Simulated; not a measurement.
## From LDA to G0W0: BaTiO3 (Barioperovskite)

Aim: the quasiparticle gap of BaTiO3 (Barioperovskite), starting from LDA.

Calculated with an electronic-structure code; LDA, then G0W0 on it, plane waves, PAW.

Report form: the programs' logs are mostly left out.

In doubt: masses and optical values from hybrid runs of this build are listed as unsure (in some of the runs), which bears on the screening that GW takes from such a start.

### Step 1. Set-up

The structure is orthorhombic, space group Amm2 (No. 38). The conventional cell has a = 3.986 Å, b = 5.674 Å, c = 5.690 Å, α = 90.00°, β = 90.00°, γ = 90.00°. Nearest to Ba lie 12 O at 2.77 to 2.92 Å. Ti has 6 O at 1.93 to 2.09 Å nearest. Nearest to O lie 2 Ti at 2.00 Å and 4 Ba at 2.77 to 2.92 Å. Nearest to O lie 2 Ti at 1.93 to 2.09 Å and 4 Ba at 2.81 to 2.84 Å. Farther neighbours and most contacts between anions are not listed.

The cell and positions come from the Crystallography Open Database and are kept as given unless a step says otherwise. Spin-orbit coupling is left out unless a step names it. The default PAW set here is soft_1. Its files were made with PBE; for other functionals the partial waves and projectors stay those of PBE.

### Step 2. The LDA band structure

Levels along a band path and on the mesh show where this functional puts the band edges.

This step: DFT, LDA, plane waves, PAW.

input.yaml

```yaml
crystal:
  lattice:
    - [3.9855, 0.0, 0.0]
    - [0.0, 2.8369, 2.84515]
    - [0.0, -2.8369, 2.84515]
  atoms:
    - { symbol: Ba, position: [0.0, 0.0, 0.0] }
    - { symbol: Ti, position: [0.5, 0.5124, 0.5124] }
    - { symbol: O, position: [0.0, 0.4874, 0.4874] }
    - { symbol: O, position: [0.5, 0.50524, 0.99184] }
    - { symbol: O, position: [0.5, 0.99184, 0.50524] }
kpoints:
  mp_grid: { grid: [6, 6, 6] }
  band_path:
    path:
      - [[0.0, 0.0, 0.0], [0.0, 0.5, 0.5], [0.0, 0.50144773, 0.49855227]]
      - [[0.0, 0.49855227, -0.49855227], [0.0, 0.0, 0.0], [0.5, 0.0, 0.0], [0.5, 0.49855227, -0.49855227]]
      - [[0.5, 0.50144773, 0.49855227], [0.5, 0.5, 0.5], [0.0, 0.5, 0.5]]
      - [[0.0, 0.0, 0.0], [0.0, 0.5, 0.0], [0.5, 0.5, 0.0], [0.5, 0.0, 0.0], [0.5, 0.5, 0.5]]
    npoints: 10
hamiltonian:
  xc: lda
  pseudopotentials: { kind: paw, paw: { folder: "./paw" } }
scf:
  occupations: { method: fermi_dirac, width: 0.02 }
  n_extra_bands: 5
output:
  eigenvalues: true
  write_density: true
  write_potential: true
  elf: true
  volumetric_format: npy
```

On the command line:

```
dft run input.yaml --threads 3 --pin off --max-ram 92160MiB --backend cuda --events-out ev --progress --plain --runs-dir out --devices 1 --max-vram 13GiB
```

Wall time 21 s (1 × NVIDIA H100 80GB HBM3 (shared by 6 runs) with 3 threads of AMD EPYC 7R13 (Zen 3), shared host); peak memory 0.92 GiB.

Numbers from this step:

| Property | Result |
| --- | --- |
| filled bands | 20 |
| gap | 1.830 eV |
| valence top at | A_0 |
| conduction bottom at | Γ |
| least direct gap | 1.988 eV |

Over mesh and path the gap is 1.830 eV, from k = (0.500, 0.499, -0.499) to k = Γ. The least direct gap found is 1.988 eV, at k = Γ. The program's warnings for this run: pseudo functional mismatch.

Electronic bands along the path, in eV, zero at the top of the highest nominally filled band:

```
     point  band 17  band 18  band 19  band 20  band 21  band 22  band 23  band 24
         Γ    -1.12    -0.31    -0.20    -0.16     1.83     1.89     2.06     4.11
   halfway    -1.49    -1.01    -0.99    -0.47     2.84     2.86     3.11     4.70
         Y    -1.64    -0.87    -0.83    -0.10     3.56     3.62     3.97     4.98
   halfway    -1.64    -0.87    -0.83    -0.10     3.56     3.62     3.97     4.98
        C0    -1.64    -0.87    -0.83    -0.10     3.56     3.62     3.97     4.98
jump to Σ0    -1.64    -0.87    -0.83    -0.10     3.56     3.62     3.97     4.98
   halfway    -1.44    -1.05    -0.96    -0.49     2.71     2.97     3.10     4.70
         Γ    -1.12    -0.31    -0.20    -0.16     1.83     1.89     2.06     4.11
   halfway    -1.56    -1.20    -0.49    -0.49     1.93     2.75     2.80     4.11
         Z    -1.82    -1.73    -0.79    -0.74     2.01     3.52     3.60     4.09
   halfway    -2.17    -0.92    -0.59    -0.52     3.32     3.74     3.82     5.94
        A0    -2.34    -0.05    -0.01     0.00     4.18     4.23     4.24     6.66
jump to E0    -2.34    -0.05    -0.01     0.00     4.18     4.23     4.24     6.66
   halfway    -2.34    -0.05    -0.01     0.00     4.18     4.23     4.24     6.66
         T    -2.34    -0.05    -0.01     0.00     4.18     4.23     4.24     6.66
   halfway    -2.37    -0.52    -0.50    -0.07     3.84     3.87     4.10     6.27
         Y    -1.64    -0.87    -0.83    -0.10     3.56     3.62     3.97     4.98
 jump to Γ    -1.12    -0.31    -0.20    -0.16     1.83     1.89     2.06     4.11
   halfway    -1.45    -1.22    -0.57    -0.47     1.99     2.78     2.83     4.15
         S    -1.85    -1.68    -0.78    -0.70     2.06     3.55     3.57     4.14
   halfway    -1.35    -1.34    -1.01    -0.48     2.82     3.56     3.66     4.74
         R    -1.70    -0.85    -0.84    -0.05     3.58     3.59     3.98     4.84
   halfway    -1.38    -1.36    -1.06    -0.48     2.83     3.57     3.69     4.70
         Z    -1.82    -1.73    -0.79    -0.74     2.01     3.52     3.60     4.09
   halfway    -2.17    -0.92    -0.56    -0.52     3.34     3.77     3.79     5.94
         T    -2.34    -0.05    -0.01     0.00     4.18     4.23     4.24     6.66
```

Valence density in the ac plane of the conventional cell at fractional y = 0.000, with atoms of Ba and Ti and O within 0.2 Å of it. It is the smooth field of the valence electrons, not physical close to the nuclei.

Ten steps, logarithmic in the rise over the least value, from '0' (0 e/Å³) to '9' (11 e/Å³), each cell a mean:
```
44542100013554
55542100013455
54421000012345
33211111111223
11100111110111
11111122211111
33212355531223
65434688753346
87545899974468
98645899974578
87534688753468
65422355432345
33211122211123
21100111100111
22110001000122
44321000001234
55431000012455
45542100013555
34543100013554
```
Columns run along a (4.0 Å), rows up along c (5.7 Å), edges of the conventional cell, whose origin can differ from the input's. Atoms in or near the plane, at fractional coordinates: Ba at (0.00, 0.00), Ti at (0.50, 0.51), O at (0.00, 0.49).

Electrostatic potential energy in the ac plane of the conventional cell at fractional y = 0.000, with atoms of Ba and Ti and O within 0.2 Å of it. With pseudopotentials it is smooth inside the atoms' cores, unlike the true potential.

Ten even steps from '0' (-47 eV) to '9' (14 eV), each cell a mean:
```
00258999997410
01478999998531
45689999999764
78899999999987
99999999999999
99999888899999
99998654578999
67986422347986
24785222236853
03685222236842
34786422357853
67998654579986
99999888899999
99999999999999
88999999999998
66789999999876
23579999998642
00268999997410
00158999997300
```
Columns run along a (4.0 Å; values clipped at the 3rd and 97th percentile), rows up along c (5.7 Å), edges of the conventional cell, whose origin can differ from the input's. Atoms in or near the plane, at fractional coordinates: Ba at (0.00, 0.00), Ti at (0.50, 0.51), O at (0.00, 0.49).

### Step 3. G0W0 on the 4×4×4 mesh

G0W0 replaces the xc potential by a self-energy built once from the orbitals of the start. Levels are corrected in the window of bands that the input names, at points of the mesh.

This step: G0W0 on LDA, plane waves, PAW.

input.yaml, the sections that differ from step 2:

```yaml
kpoints:
  mp_grid: { grid: [4, 4, 4] }
scf:
  occupations: { method: fixed }
gw:
  n_empty_bands: 509
  ecut_chi: 230.0
  qp_bands: [v2, c2]
  qp_kpoints: band_edges
  screening: { model: contour_deformation }
# crystal, hamiltonian: as in step 2
# output: removed
```

It took 42 s on 1 × NVIDIA H100 80GB HBM3 (shared by 6 runs) with 3 threads; peak memory 2.1 GiB.

Numbers from this step:

* bands summed: 529
* RPA ε∞ on this mesh (eigenvalues): 6.482, 6.547, 6.609
* plane waves in the screening matrix: 485
* q-points in the mesh: 64
* G0W0 gap over the corrected points: 3.463 eV
* k of the valence top: -0.5, -0.5, -0.5
* k of the conduction bottom: 0, 0, 0
* starting gap on the mesh: 1.822 eV
* Z at the valence top: 0.7067
* Z at the conduction bottom: 0.7300
* least direct G0W0 gap over the corrected points: 3.630 eV

Over 15 of 21 irreducible mesh points the G0W0 gap is 3.463 eV, from k = (-0.500, -0.500, -0.500) to k = Γ. The LDA gap of this run on the mesh is 1.822 eV. The two states that bound the G0W0 gap lie that far apart at the start, so the correction of the gap is 3.463 − 1.822 = +1.641 eV. The start of this run differs from the step before in mesh (6×6×6 and 4×4×4). The program's warnings for this run: pseudo functional mismatch.

Labels follow the order of the start: v1 is the top filled band, c1 the lowest empty one; levels that stay degenerate share a row, the window can cut a multiplet, doubted levels are not marked in this list, bands outside the window were not corrected, and the list may be a part of the corrected levels. Levels before and after the correction, in eV, zero at the valence-band top of each column:

|  | conduction bottom | valence top |
| --- | --- | --- |
| Kohn-Sham | 1.82 | 0.00 |
| G0W0 | 3.46 | 0.00 |

|  | level | occupation | energy (eV) |
| --- | --- | --- | --- |
| Kohn-Sham | Γ v2 | 2 | -0.204 |
| Kohn-Sham | Γ v1 | 2 | -0.158 |
| Kohn-Sham | Γ c1 | 0 | 1.822 |
| Kohn-Sham | Γ c2 | 0 | 1.886 |
| Kohn-Sham | (-0.5 -0.5 -0.5) v2 | 2 | -0.010 |
| Kohn-Sham | (-0.5 -0.5 -0.5) v1 | 2 | 0.000 |
| Kohn-Sham | (-0.5 -0.5 -0.5) c1 | 0 | 4.177 |
| Kohn-Sham | (-0.5 -0.5 -0.5) c2 | 0 | 4.219 |
| G0W0 | Γ v2 | 2 | -0.206 |
| G0W0 | Γ v1 | 2 | -0.166 |
| G0W0 | Γ c1 | 0 | 3.463 |
| G0W0 | Γ c2 | 0 | 3.514 |
| G0W0 | (-0.5 -0.5 -0.5) v2 | 2 | -0.012 |
| G0W0 | (-0.5 -0.5 -0.5) v1 | 2 | 0.000 |
| G0W0 | (-0.5 -0.5 -0.5) c1 | 0 | 5.750 |
| G0W0 | (-0.5 -0.5 -0.5) c2 | 0 | 5.792 |

The parts of the quasiparticle energy for the two states that bound the G0W0 gap, in eV on the run's own scale (QP = start + Σx + Σc − Vxc, with Σc at the quasiparticle energy):

```csv
edge,k,band,start,Σx,Σc,Vxc,Z,QP
valence top,"(-0.500, -0.500, -0.500)",20,9.843,−25.753,4.467,−20.897,0.707,9.453
conduction bottom,Γ,21,11.664,−12.628,−6.688,−20.569,0.730,12.916
```

### Step 4. Spin-orbit coupling in LDA

This run has two-component orbitals with spin-orbit coupling.

This step: DFT, LDA with spin-orbit coupling, plane waves, PAW.

input.yaml

```yaml
crystal:
  lattice:
    - [3.9855, 0.0, 0.0]
    - [0.0, 2.8369, 2.84515]
    - [0.0, -2.8369, 2.84515]
  atoms:
    - { symbol: Ba, position: [0.0, 0.0, 0.0] }
    - { symbol: Ti, position: [0.5, 0.5124, 0.5124] }
    - { symbol: O, position: [0.0, 0.4874, 0.4874] }
    - { symbol: O, position: [0.5, 0.50524, 0.99184] }
    - { symbol: O, position: [0.5, 0.99184, 0.50524] }
kpoints:
  mp_grid: { grid: [6, 6, 6] }
  band_path:
    path:
      - [0.0, 0.0, 0.0]
      - [0.0, 0.5, 0.5]
      - [0.5, 0.0, 0.0]
      - [0.5, 0.49855227, -0.49855227]
      - [0.5, 0.50144773, 0.49855227]
    npoints: 1
hamiltonian:
  xc: lda
  pseudopotentials: { kind: paw_fr, paw: { folder: "./paw" } }
scf:
  occupations: { method: fixed }
  n_extra_bands: 10
magnetization:
  noncollinear: true
  spin_orbit: true
output:
  eigenvalues: true
  write_density: true
  write_potential: true
  elf: true
  volumetric_format: npy
```

The job ended after 19 s (1 × NVIDIA H100 80GB HBM3 (shared by 6 runs) with 3 threads; peak memory 1.1 GiB; 8.7 s of CPU time).

This step gave:

```
gap                  : 1.825 eV
valence top at       : A_0
conduction bottom at : Γ
least direct gap     : 1.953 eV
```

Over mesh and listed points the gap is 1.825 eV, from k = (0.500, 0.499, -0.499) to k = Γ. The least direct gap found is 1.953 eV, at k = Γ. LDA+SOC against LDA: 1.825 − 1.830 = −0.005 eV, with the same mesh, set of files (read in its fully relativistic form for the spin-orbit run) and cutoff, and both edges at the same k points. The spin-orbit run sees mesh and listed points alone, so its gap is an upper bound: the coupling can move an edge off these points, the more so as this crystal has no centre of inversion, and the change over the zone, its sign included where it is small, is not known. The program's warnings for this run: pseudo functional mismatch.

### Step 5. Side by side

Each gap is the least one over the points named; times are wall times on shared hosts, not benchmarks. A G0W0 time includes the run's own self-consistent start. Runs with listed points see these and the mesh alone, so an edge that moves elsewhere is missed. Rows marked * are further runs, not shown as steps, whose inputs differ from the G0W0 step on the same start in the columns given; solver thresholds can differ too. Symmetry makes (0.500, 0.499, -0.499) and (-0.500, -0.500, -0.500) one point.

```csv
level,mesh,"files, cutoff","bands summed, screening",points,gap (eV),valence top,conduction bottom,least direct gap (eV),time
LDA,6×6×6,"soft_1 PAW, 420 eV",-,mesh and path,1.830,"(0.500, 0.499, -0.499)",Γ,1.988,21 s
LDA+SOC,6×6×6,"soft_1 PAW, 420 eV",-,mesh and listed points,1.825,"(0.500, 0.499, -0.499)",Γ,1.953,19 s
G0W0@LDA*,4×4×4,"soft_1 PAW, 420 eV","103, 69 eV",15 of 21 irreducible mesh points,3.460,"(-0.500, -0.500, -0.500)",Γ,3.584,21 s
G0W0@LDA*,4×4×4,"soft_1 PAW, 420 eV","256, 138 eV",15 of 21 irreducible mesh points,3.411,"(-0.500, -0.500, -0.500)",Γ,3.563,25 s
G0W0@LDA,4×4×4,"soft_1 PAW, 420 eV","529, 230 eV",15 of 21 irreducible mesh points,3.463,"(-0.500, -0.500, -0.500)",Γ,3.630,42 s
G0W0@LDA*,4×4×4,"soft_1 PAW, 420 eV","256, 138 eV, plasmon pole",15 of 21 irreducible mesh points,3.417,"(-0.500, -0.500, -0.500)",Γ,3.567,33 s
```

### Step 6. Outcome

| Item | Value |
| --- | --- |
| LDA gap over mesh and path | 1.830 eV, from k = (0.500, 0.499, -0.499) to k = Γ |
| G0W0@LDA gap over 15 of 21 irreducible mesh points | 3.463 eV, from k = (-0.500, -0.500, -0.500) to k = Γ |
| LDA+SOC gap over mesh and listed points | 1.825 eV |
| GW settings | 4×4×4 mesh, 509 empty bands, screening to 230 eV |
| known limits | finite bands, screening cutoff and k mesh; no spin-orbit coupling in G0W0 |

In words: Over 15 of 21 irreducible mesh points the G0W0 gap is 3.463 eV, from k = (-0.500, -0.500, -0.500) to k = Γ. The LDA gap of this run on the mesh is 1.822 eV. The two states that bound the G0W0 gap lie that far apart at the start, so the correction of the gap is 3.463 − 1.822 = +1.641 eV. The valence state moves by 9.453 − 9.843 = −0.390 eV and the conduction state by 12.916 − 11.664 = +1.252 eV, on the run's own scale; with 103 bands the edge states move by +0.137 and +1.776 eV, so the split between the edges depends on the bands and cutoff. Both edges that LDA shows over mesh and path lie at k points where levels were corrected. Levels at other points were not corrected, so a lower G0W0 gap elsewhere in the zone is not ruled out. From 103 bands and 69 eV to 529 bands and 230 eV the gap moves by 3.463 − 3.460 = +0.003 eV (rung by rung 3.460, 3.411, 3.463 eV); bands and screening cutoff rise together, so their parts are not told apart. The gap turns back along the series (3.460, 3.411, 3.463 eV), so no line is drawn and the limit is not known. With the plasmon pole model in place of the contour deformation model and all else as in the G0W0@LDA row with 256 bands, the gap differs by 3.417 − 3.411 = +0.006 eV. G0W0 on other starts in this series, not shown as steps and not all at these settings: 3.303 eV on r2SCAN (4×4×4, soft_1 PAW, 256 bands, 138 eV) and 3.597 eV on HSE06 (4×4×4, soft_1 PAW, 256 bands, 138 eV). LDA+SOC against LDA: 1.825 − 1.830 = −0.005 eV, with the same mesh, set of files (read in its fully relativistic form for the spin-orbit run) and cutoff, and both edges at the same k points. The spin-orbit run sees mesh and listed points alone, so its gap is an upper bound: the coupling can move an edge off these points, the more so as this crystal has no centre of inversion, and the change over the zone, its sign included where it is small, is not known. What spin-orbit coupling does to the G0W0 levels was not computed, so no sum with the G0W0 gap is formed. For the G0W0 step: the program's warnings for this run: pseudo functional mismatch. For the further run with 103 bands on the 4×4×4 mesh, the program warns: pseudo functional mismatch. For the further run with 256 bands on the 4×4×4 mesh, the program warns: pseudo functional mismatch. The G0W0 runs are scalar-relativistic. No pair of G0W0 runs that differ in the mesh alone is shown (4×4×4 is a supercell whose nearest images lie 16 Å apart), so the error from the mesh is not known here. G0W0@LDA runs of this series with other atomic data on the same mesh, not shown as steps, give 3.411 eV (hard PAW, 930 eV, 256 bands, screening to 138 eV; the table's row with the same empty bands and screening cutoff has 3.411 eV); where bands and cutoffs differ too, the part of the files is not isolated.

[Paths, hosts, dates, memory and timing lines, banners, echoed tables and standing remarks are left out of the program output.]

[Logs are printed without paths, hosts, clocks, repeated set-up lines and the standing remarks that a program may print on its own settings, such as how far it seeks lower states.]

[Runs of the session that timed out or met a known fault of the program may be left out.]

[Cells called generated may have been cut or substituted from an entry of the Crystallography Open Database or the Materials Project.]

[Hosts, paths, dates, database ids (printed as entryN), source tags and the programs' standing remarks are cut or masked in the printed files.]

[Where an RPA ε∞ is given, it is that of the G0W0 mesh and is not shown converged in it. Names of k-points follow the symmetry that the program found, which can be lower than the space group named. Band edges on a path are those of the sampled points; other points can move an edge, and change direct to indirect where valleys lie close.]

[Hybrid gaps are those of their k-mesh and are not shown converged in it.]
